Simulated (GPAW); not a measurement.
# Near-edge structure at the Sc K edge of Sc on a Y site in YSi2Ru2

Aim: near-edge spectra at the defect, next to it and farther off in Sc on a Y site in YSi2Ru2.

Method: X-ray absorption from dipole matrix elements to empty bands, plane-wave PAW LDA, in GPAW 26.7.0.

The database entry behind the starting cell has ideal inner coordinates that were not refined, so it need not match the best structure at ambient conditions.

**1. Starting point**

The cell holds 25 atoms: 10 Ru, 1 Sc, 4 Y and 10 Si. Its edges and angles: a = 8.119 Å, b = 8.119 Å, c = 8.119 Å, α = 108.1°, β = 69.8°, γ = 69.8°. It derives from YSi2Ru2. Sc on a Y site, neutral, in a 25-site supercell of YSi2Ru2.

Structure file:

```xyz
25
Lattice="2.0779 6.2336 -4.7686 6.2336 -2.0779 -4.7686 -6.2336 2.0779 -4.7686" Properties=species:S:1:pos:R:3 pbc="T T T"
Ru    2.0778    0.0000   -7.1528
Ru    0.0000    2.0778   -2.3843
Ru   -2.0778    4.1557   -7.1528
Ru    2.0779    4.1557   -7.1528
Ru    0.0000    6.2336  -11.9214
Ru    0.0000    2.0778   -7.1528
Ru    4.1557    2.0778   -7.1528
Ru    2.0778    4.1557  -11.9214
Ru    0.0000    6.2336   -7.1528
Ru    2.0778    0.0000   -2.3843
Sc    0.0000    0.0000    0.0000
Y    -2.0778    2.0779   -4.7686
Y     2.0779    2.0779   -4.7686
Y     0.0000    4.1557   -9.5371
Y     4.1557    4.1557   -9.5371
Si    0.0000    0.0000   -3.5764
Si   -2.0779    2.0779   -8.3450
Si    2.0779    2.0779   -8.3450
Si    6.2336    2.0778   -8.3450
Si   -2.0779    6.2336   -8.3450
Si    0.0000    0.0000   -5.9607
Si    4.1557    0.0000   -5.9607
Si   -4.1557    4.1557   -5.9607
Si    0.0000    4.1557   -5.9607
Si    4.1557    4.1557   -5.9607
```

**2. Relaxation**

The cell was built by hand, so its atoms are relaxed first: near-edge features follow bond lengths closely.

relax.py reads:

```python
import numpy as np
from ase import Atoms
from ase.parallel import parprint, paropen
from gpaw import GPAW, PW, FermiDirac, Mixer, MixerDif, setup_paths
from ase.optimize import BFGS

atoms = Atoms('Ru10ScY4Si10',
    cell=[[2.07785, 6.23355, -4.76855],
     [6.23355, -2.07785, -4.76855],
     [-6.23355, 2.07785, -4.76855]],
    scaled_positions=[[0.1, 0.85, 0.55],
     [0.3, 0.05, 0.15],
     [0.5, 0.25, 0.75],
     [0.7, 0.45, 0.35],
     [0.9, 0.65, 0.95],
     [0.3, 0.55, 0.65],
     [0.5, 0.75, 0.25],
     [0.7, 0.95, 0.85],
     [0.9, 0.15, 0.45],
     [0.1, 0.35, 0.05],
     [0, 0, 0],
     [0.2, 0.2, 0.6],
     [0.4, 0.4, 0.2],
     [0.6, 0.6, 0.8],
     [0.8, 0.8, 0.4],
     [0, 0.375, 0.375],
     [0.2, 0.575, 0.975],
     [0.4, 0.775, 0.575],
     [0.6, 0.975, 0.175],
     [0.8, 0.175, 0.775],
     [0, 0.625, 0.625],
     [0.2, 0.825, 0.225],
     [0.4, 0.025, 0.825],
     [0.6, 0.225, 0.425],
     [0.8, 0.425, 0.025]],
    pbc=True)
atoms.calc = GPAW(legacy_gpaw=True, mode=PW(400, force_complex_dtype=True), xc='LDA', setups={},
    kpts={'size': (3, 3, 3), 'gamma': True}, occupations=FermiDirac(0.08),
    charge=0, mixer=Mixer(0.1, 5, 50), maxiter=150,
    convergence={'density': 0.0001, 'eigenstates': 1e-6}, txt='relax.txt')
steps = []
opt = BFGS(atoms, logfile='-')
opt.attach(lambda: steps.append([atoms.get_potential_energy(), float(np.linalg.norm(atoms.get_forces(), axis=1).max())]))
done = opt.run(fmax=0.06, steps=35)
out = dict(done=bool(done), steps=steps, frac=atoms.get_scaled_positions().tolist())
import json
with paropen('out.json', 'w') as f:
    json.dump(out, f)
```

Command:

```
$ OMP_NUM_THREADS=1 mpirun -n 4 gpaw python relax.py
```

Numbers of over 12 decimals in the logs are rounded to 6 here.

The log of the run:

```text
Input parameters:
  convergence: {density: 0.0001,
                eigenstates: 1e-06}
  kpts: {gamma: True,
         size: (3, 3, 3)}
  maxiter: 150
  mixer: {backend: pulay,
          beta: 0.1,
          method: separate,
          nmaxold: 5,
          weight: 50}
  mode: {ecut: 400.0,
         force_complex_dtype: True,
         name: pw}
  occupations: {fixmagmom: False,
                name: fermi-dirac,
[...]
23 Si   -0.00486   -0.00974    0.03741
 24 Si    0.00974   -0.00486    0.03741
Step     Time          Energy          fmax
BFGS:    0 22:32:42     -216.170296        1.256802
BFGS:    1 22:33:11     -216.354146        0.921303
BFGS:    2 22:33:45     -216.590600        0.116938
BFGS:    3 22:34:05     -216.594674        0.070988
BFGS:    4 22:34:18     -216.595581        0.060371
BFGS:    5 22:34:41     -216.595263        0.112883
BFGS:    6 22:35:01     -216.597781        0.041569
[key lines of the parts left out:]
Converged after 6 iterations.
Dipole moment: (0.000000, -0.000000, 0.000000) |e|*Ang
Free energy:   -216.597781
Fermi level: 9.38477
```

Elapsed: 3.5 min, on 4 MPI ranks of Intel Xeon Platinum 8375C at 2.90GHz (Ice Lake), shared host; peak memory 0.4 GiB; 14 min of CPU time.

In 6 steps the energy fell by 455 meV (energies extrapolated to zero smearing) and the largest force to 0.042 eV/Å. Atom 16 (Si; the text counts from 1, the script from 0) is among those that moved most, by 0.08 Å.

**3. The field without a hole**

A plain self-consistent run shows whether there is a gap, which decides the set-up of the core-hole run.

scf.py reads:

```python
import numpy as np
from ase import Atoms
from ase.parallel import parprint, paropen
from gpaw import GPAW, PW, FermiDirac, Mixer, MixerDif, setup_paths
from gpaw.test import gen
setup_paths.insert(0, '.')
gen('Sc', name='nch1s', xcname='LDA', corehole=(1, 0, 0), write_xml=True)
from gpaw.mpi import world
world.barrier()

atoms = Atoms('Ru10ScY4Si10',
    cell=[[2.07785, 6.23355, -4.76855],
     [6.23355, -2.07785, -4.76855],
     [-6.23355, 2.07785, -4.76855]],
    scaled_positions=[[0.0998764, 0.8510515, 0.5521216],
     [0.2989298, 0.0490722, 0.1489485],
     [0.5, 0.25, 0.75],
     [0.7010702, 0.4478784, 0.348002],
     [0.9001236, 0.651998, 0.9509278],
     [0.2989298, 0.5521216, 0.651998],
     [0.5, 0.75, 0.25],
     [0.7010702, 0.9509278, 0.8510515],
     [0.9001236, 0.1489485, 0.4478784],
     [0.0998764, 0.348002, 0.0490722],
     [0, 0, 0],
     [0.2000656, 0.2000531, 0.5998813],
     [0.3998282, 0.4001187, 0.2000531],
     [0.6001718, 0.5998813, 0.7999469],
     [0.7999344, 0.7999469, 0.4001187],
     [0, 0.3667097, 0.3667097],
     [0.1993261, 0.567491, 0.9680477],
     [0.4005567, 0.766817, 0.567491],
     [0.5994433, 0.9680477, 0.1673737],
     [0.8006739, 0.1673737, 0.766817],
     [0, 0.6332903, 0.6332903],
     [0.1993261, 0.8326263, 0.233183],
     [0.4005567, 0.0319523, 0.8326263],
     [0.5994433, 0.233183, 0.432509],
     [0.8006739, 0.432509, 0.0319523]],
    pbc=True)
atoms.calc = calc = GPAW(legacy_gpaw=True, mode=PW(400, force_complex_dtype=True), xc='LDA', setups={10: 'nch1s'},
    kpts={'size': (3, 3, 3), 'gamma': True}, occupations=FermiDirac(0.05),
    charge=0, mixer=Mixer(0.1, 5, 50), maxiter=150,
    convergence={'density': 0.0001, 'eigenstates': 1e-6}, txt='scf.txt')
energy = atoms.get_potential_energy() + calc.get_reference_energy()
ef = calc.get_fermi_level()
out = dict(energy=energy, fermi=ef, forces=atoms.get_forces().tolist())
parprint(f'all-electron energy {energy:.4f} eV, Fermi level {ef:.4f} eV')
ev = np.array([[calc.get_eigenvalues(k, s) for k in range(len(calc.get_ibz_k_points()))] for s in range(calc.get_number_of_spins())])
out['homo'], out['lumo'], out['counts'] = ev[ev < ef].max(), ev[ev > ef].min(), sorted(set((ev < ef).sum((0, 2)).tolist()))
out['filled'] = (ev[:, 0] < ef).sum(1).tolist()
import json
with paropen('out.json', 'w') as f:
    json.dump(out, f)
```

Command:

```
$ OMP_NUM_THREADS=1 mpirun -n 4 gpaw python scf.py
```

The log of the run:

```text
Input parameters:
  convergence: {density: 0.0001,
                eigenstates: 1e-06}
  kpts: {gamma: True,
         size: (3, 3, 3)}
  maxiter: 150
  mixer: {backend: pulay,
          beta: 0.1,
          method: separate,
          nmaxold: 5,
          weight: 50}
  mode: {ecut: 400.0,
         force_complex_dtype: True,
         name: pw}
  occupations: {fixmagmom: False,
                name: fermi-dirac,
                width: 0.05}
  setups: {10: nch1s}

Initialize ...

[... PAW data sets ...]

Reference energy: -1698514.455288  # eV

Spin-paired calculation

[... convergence settings ...]
Symmetries present (total): 2
  [... symmetry matrices ...]

27 k-points: 3 x 3 x 3 Monkhorst-Pack grid
14 k-points in the irreducible part of the Brillouin zone
       k-points in crystal coordinates                weights
   0:     0.00000000    0.00000000    0.00000000          1/27
   1:     0.00000000    0.00000000    0.33333333          2/27
   2:     0.00000000    0.33333333   -0.33333333          2/27
   3:     0.00000000    0.33333333    0.00000000          2/27
   4:     0.00000000    0.33333333    0.33333333          2/27
   5:     0.33333333   -0.33333333   -0.33333333          2/27
   6:     0.33333333   -0.33333333    0.00000000          2/27
   7:     0.33333333   -0.33333333    0.33333333          2/27
   8:     0.33333333    0.00000000   -0.33333333          2/27
   9:     0.33333333    0.00000000    0.00000000          2/27
          ...
  13:     0.33333333    0.33333333    0.33333333          2/27

Wave functions: Plane wave expansion
  Cutoff energy: 400.000 eV
  Number of coefficients (min, max): 7457, 7490
  Pulay-stress correction: 0.000000 eV/Ang^3 (de/decut=0.000000)
  Using FFTW library
  Wavefunction extrapolation:
    Improved wavefunction reuse through dual PAW basis

Occupation numbers: Fermi-Dirac:
  width: 0.0500  # eV

Eigensolver
   Davidson(niter=2)

Densities:
  Coarse grid: 40*40*40 grid
  Fine grid: 80*80*80 grid
  Total Charge: 0.000000

Density mixing:
  Method: separate
  Backend: pulay
  Linear mixing parameter: 0.1
  old densities: 5
  Width of damping distribution: 1.1
  Damping of long wavelength oscillations: 50

[... Hamiltonian set-up ...]
Number of atoms: 25
Number of atomic orbitals: 235
Number of bands in calculation: 157
Number of valence electrons: 255
Bands to converge: occupied

... initialized

Initializing position-dependent things.

Density initialized from atomic densities
Creating initial wave functions:
  157 bands from LCAO basis set

                 Sc

                  Ru
                      Ru

         Si  Y   Si Si Y      Si
                     Ru
               Rui       Ru
                 Siu       Siu
                      Rui
             Si     Y         Y   Si

                     Ru
                         Ru

Atomic positions and initial magnetic moments

Positions:
   0 Ru     2.070923    0.001453   -7.167367    ( 0.0000,  0.0000,  0.0000)
   1 Ru    -0.001453    2.070922   -2.369733    ( 0.0000,  0.0000,  0.0000)
   2 Ru    -2.077850    4.155700   -7.152825    ( 0.0000,  0.0000,  0.0000)
   3 Ru     2.079303    4.162628   -7.138284    ( 0.0000,  0.0000,  0.0000)
   4 Ru     0.006928    6.232097  -11.935916    ( 0.0000,  0.0000,  0.0000)
   5 Ru    -0.001453    2.070922   -7.167366    ( 0.0000,  0.0000,  0.0000)
   6 Ru     4.155700    2.077850   -7.152825    ( 0.0000,  0.0000,  0.0000)
[...]
22 Si    -4.158745    4.160571   -6.032861    ( 0.0000,  0.0000,  0.0000)
  23 Si     0.003045    4.150829   -6.032861    ( 0.0000,  0.0000,  0.0000)
  24 Si     4.160570    4.158744   -6.032860    ( 0.0000,  0.0000,  0.0000)

Unit cell:
           periodic     x           y           z      points  spacing
  1. axis:    yes    2.077850    6.233550   -4.768550    40     0.1643
  2. axis:    yes    6.233550   -2.077850   -4.768550    40     0.1664
  3. axis:    yes   -6.233550    2.077850   -4.768550    40     0.1664

  Lengths:   8.118724   8.118724   8.118724
  Angles:  108.061331  69.819268  69.819268

Effective grid spacing dv^(1/3) = 0.1860

iter:   1  -225.820520
iter:   2  -222.371512   -0.85  -1.26
iter:   3  -217.604032   -0.60  -1.30
iter:   4  -218.763987   -1.20  -1.55
iter:   5  -216.704970   -1.05  -1.48
iter:   6  -217.363463   -1.50  -1.98
iter:   7  -216.747845   -2.55  -1.93
iter:   8  -216.502949   -1.72  -2.12
iter:   9  -216.477967   -3.31  -2.52
iter:  10  -216.473051c  -4.13  -2.87
iter:  11  -216.472151c  -4.08  -3.07
iter:  12  -216.472082c  -5.05  -3.29
iter:  13  -216.471930c  -5.19  -3.45
iter:  14  -216.471842c  -5.67  -3.56
iter:  15  -216.471855c  -5.69  -3.78
iter:  16  -216.471866c  -6.78c -4.03c

Converged after 16 iterations.

Dipole moment: (-0.000000, 0.000000, -0.000000) |e|*Ang

Energy contributions relative to reference atoms: (reference = -1698514.455288)

Kinetic:        +61.849888
Potential:      -76.762101
External:        +0.000000
XC:            -198.405311
Entropy (-ST):   -0.096498
Local:           -3.106092
SIC:             +0.000000
--------------------------
Free energy:   -216.520115
Extrapolated:  -216.471866

Showing only first 2 kpts
 Kpt  Band  Eigenvalues  Occupancy
  0   125      9.16604    1.97869
  0   126      9.43180    0.62679
  0   127      9.72234    0.00273
  0   128      9.72234    0.00273

  1   125      9.15296    1.98355
  1   126      9.47095    0.34520
  1   127      9.50156    0.20319
  1   128      9.59650    0.03331

Fermi level: 9.39258

No gap
No difference between direct/indirect transitions

Forces in eV/Ang:
  0 Ru   -0.03524    0.01387   -0.03312
  1 Ru   -0.01388   -0.03522    0.03312
  2 Ru   -0.00000   -0.00000    0.00000
  3 Ru    0.01387    0.03522    0.03312
  4 Ru    0.03522   -0.01386   -0.03312
  5 Ru   -0.01387   -0.03522   -0.03312
  6 Ru    0.00000    0.00000   -0.00000
[...]
22 Si    0.00323    0.00819    0.01771
 23 Si   -0.00323   -0.00819    0.01771
 24 Si    0.00819   -0.00322    0.01770
Scalar-relativistic atomic LDA calculation for Sc (Scandium, Z=21)
Core hole in 1s state (1s occupation: 2.0)
600 radial gridpoints.
|------------------------------------------------|
|------------------------------------------------|
[... the atom generator's iteration count ...]

Energy contributions:
-------------------------
Kinetic:     +767.457608
XC:           -37.092069
Potential:  -1492.606323
-------------------------
Total:       -762.240784

state      eigenvalue         ekin         rmax
-----------------------------------------------
1s^2.0 :  -161.115533   213.479235        0.048
2s^2.0 :   -17.378234    36.310250        0.284
2p^6.0 :   -14.259882    35.282801        0.232
3s^2.0 :    -2.010394     7.346128        0.926
3p^6.0 :    -1.233599     6.170333        0.967
3d^1.0 :    -0.125875     2.904225        1.096
4s^2.0 :    -0.157729     0.781674        3.069
4p^0.0 :    -0.055869     0.428549        4.035
-----------------------------------------------
(units: Bohr and Hartree)

Generating PAW setup
Kinetic energy of the core from tauc = 714.815722
Cutoffs:
rc(s)=2.320
rc(p)=2.420
rc(d)=2.260
rc(vbar)=2.260
rc(comp)=2.320
rc(nct)=2.420

Kinetic energy of the core states: 711.275779
Charge: 0.0
Core electrons: 10.0
Valence electrons: 11.0
Pseudo-core charge: 0.000003
Shape function alpha=1.858
Pseudo-electron charge 5.370589
state    eigenvalue         norm
--------------------------------
3s(2) :    -2.010394     0.485647
4s(2) :    -0.157729     0.974367
3p(6) :    -1.233599     0.308068
4p(0) :    -0.055869     0.980668
3d(1) :    -0.125875     0.602148
*d    :     0.874125
--------------------------------

Diagonalizing with gridspacing h=0.050

state   all-electron     PAW
-------------------------------
3s:      -2.010394    -2.010857
3p:      -1.233599    -1.234662
3d:      -0.125875    -0.126424
*f:                    0.063053
-------------------------------
all-electron energy -1698730.9272 eV, Fermi level 9.3926 eV
```

Elapsed: 2.7 min, on 4 MPI ranks; peak memory 0.57 GiB.

The mesh shows no gap, so the system is treated as a metal and the core electron is put at the Fermi level (neutral cell).

**4. Cell without a hole, the energy reference**

The photon energy needs a difference of total energies, so the cell and mesh of the coming hole run are first run without a hole.

Edit scf.py of step 3 so:

```diff
@@ -41,3 +41,3 @@
 atoms.calc = calc = GPAW(legacy_gpaw=True, mode=PW(400, force_complex_dtype=True), xc='LDA', setups={10: 'nch1s'},
-    kpts={'size': (3, 3, 3), 'gamma': True}, occupations=FermiDirac(0.05),
+    kpts={'size': (3, 3, 3), 'gamma': True}, occupations=FermiDirac(0.1),
     charge=0, mixer=Mixer(0.1, 5, 50), maxiter=150,
```

The log of the run:

```text
Input parameters:
  convergence: {density: 0.0001,
                eigenstates: 1e-06}
  kpts: {gamma: True,
         size: (3, 3, 3)}
  maxiter: 150
  mixer: {backend: pulay,
          beta: 0.1,
          method: separate,
          nmaxold: 5,
          weight: 50}
  mode: {ecut: 400.0,
         force_complex_dtype: True,
         name: pw}
  occupations: {fixmagmom: False,
                name: fermi-dirac,
[...]
4s(2) :    -0.157729     0.974367
3p(6) :    -1.233599     0.308068
4p(0) :    -0.055869     0.980668
3d(1) :    -0.125875     0.602148
*d    :     0.874125
--------------------------------

Diagonalizing with gridspacing h=0.050

state   all-electron     PAW
-------------------------------
3s:      -2.010394    -2.010857
3p:      -1.233599    -1.234662
3d:      -0.125875    -0.126424
*f:                    0.063053
-------------------------------
all-electron energy -1698730.9212 eV, Fermi level 9.3844 eV
[key lines of the parts left out:]
Converged after 16 iterations.
Dipole moment: (-0.000000, 0.000000, -0.000000) |e|*Ang
Free energy:   -216.671443
Fermi level: 9.38445
```

Elapsed: 2.7 min, on 4 MPI ranks; peak memory 0.57 GiB; 11 min of CPU time.

Reference energy: -1698730.921 eV with the cores included.

[end of part 1 of 3]

[Banner, clock and machine lines of the logs are left out without a mark of their own.]

[Logs are printed without paths, hosts, clocks, repeated set-up lines and the standing remarks that a program may print on its own settings, such as how far it seeks lower states.]

[Hosts, paths, dates, database ids (printed as entryN), source tags and the programs' standing remarks are cut or masked in the printed files.]

[Lists of maxima count a maximum above −3 eV only where it reaches 4 % of the highest in the window and stands out from its surroundings by 2 % of it (1.5 % where it reaches 55 %); shoulders and weaker maxima are passed over, and of the rest the first, up to two pre-edge ones and the few strongest are named.]
